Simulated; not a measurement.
## EuO (Fm-3m): heat capacity C_V against temperature, fitted and tested on a withheld row

System: EuO (Fm-3m), 1 Eu and 1 O in the cell. Cell as run: a = 3.595, b = 3.595, c = 3.595 Å, angles 60.0, 60.0, 60.0°, 2 atoms. From the study “EuO (Fm-3m): phonons and vibrational spectra”.

Method: DFT PBEsol+U, scalar-relativistic, plane waves, PAW. Settings shared by all rows: cutoff 420 eV, 16×16×16 k-mesh, 4×4×4 q-mesh, Gaussian occupations, smearing width 0.15 eV, collinear spin, U eff Eu: 6.0 eV, Hubbard terms Eu f U_eff 6 eV, starting moments 7.4 0 μB. The run is spin-polarised, with a total moment of 7.00 μB a cell (absolute 7.21). The program's warnings: filled band counts differ across k points, magnetic order settling ended and stability check not made. The ferromagnetic order comes from parallel starting moments and need not be the ground state. Spin-orbit coupling is left out, which can matter for the heavy elements here. These are harmonic frequencies at zero temperature: anharmonic shifts, linewidths and thermal expansion are left out.

Harmonic thermodynamic functions per atom, from the density of states. Interpolated from a 4×4×4 q mesh.

The table, with one value held back:

```
temperature (K)  heat capacity C_V (J/mol-atom/K)
              0                              0.00
             50                              6.74
            100                             14.13
            200                             20.75
            300                             22.87
            400                             23.73
            500                             24.15
            600                                 ?
            700                             24.53
            800                             24.63
            900                             24.69
           1000                             24.74
```

Q: Fit the rows given and predict the heat capacity C_V at temperature = 600 K.

**Law.** At high temperature the harmonic heat capacity approaches 3R as C_V = 3R (1 − Θ²/20T² + b/T⁴), a parabola in 1/T², with Θ the second-moment Debye temperature. Only rows above 0.85 × 3R are used. In symbols, C_V = c0 + c1 w + c2 w², w = 10⁴/T², with heat capacity C_V in J/mol-atom/K.

**Fit.** Least squares on 7 rows gives c0 = 24.9413, c1 = -20.3777 and c2 = 15.6424.

```
temperature (K)         w  computed     fit  computed − fit
            300   0.11111     22.87  22.870           0.000
            400    0.0625     23.73  23.729           0.001
            500      0.04     24.15  24.151          -0.001
            700  0.020408     24.53  24.532          -0.002
            800  0.015625     24.63  24.627           0.003
            900  0.012346     24.69  24.692          -0.002
           1000      0.01     24.74  24.739           0.001
```

The intercept, 24.94, stands against 3R = 24.94 J/(mol K). From the linear term, Θ = √(−20 × 10⁴ c1 / c0) = 404 K.

**Prediction.** At temperature = 600 K, w = 0.027778, so the law predicts 24.387 J/mol-atom/K. The computed value is 24.39 J/mol-atom/K, within one unit of its last digit of the prediction. The row lies between fitted rows, so this is an interpolation. The miss is of the size of the rounding of the printed values.

The run (DFPT phonons, PBEsol+U, spin-polarised, EuO, 2 atoms, k-mesh 16×16×16, cutoff 420 eV, q-mesh 4×4×4) took 12 min on 4 threads of Intel Xeon Platinum 8559C (Emerald Rapids), shared host.

[Logs are printed without paths, hosts, clocks, repeated set-up lines and the standing remarks that a program may print on its own settings, such as how far it seeks lower states.]

[Hosts, paths, dates, database ids (printed as entryN), source tags and the programs' standing remarks are cut or masked in the printed files.]
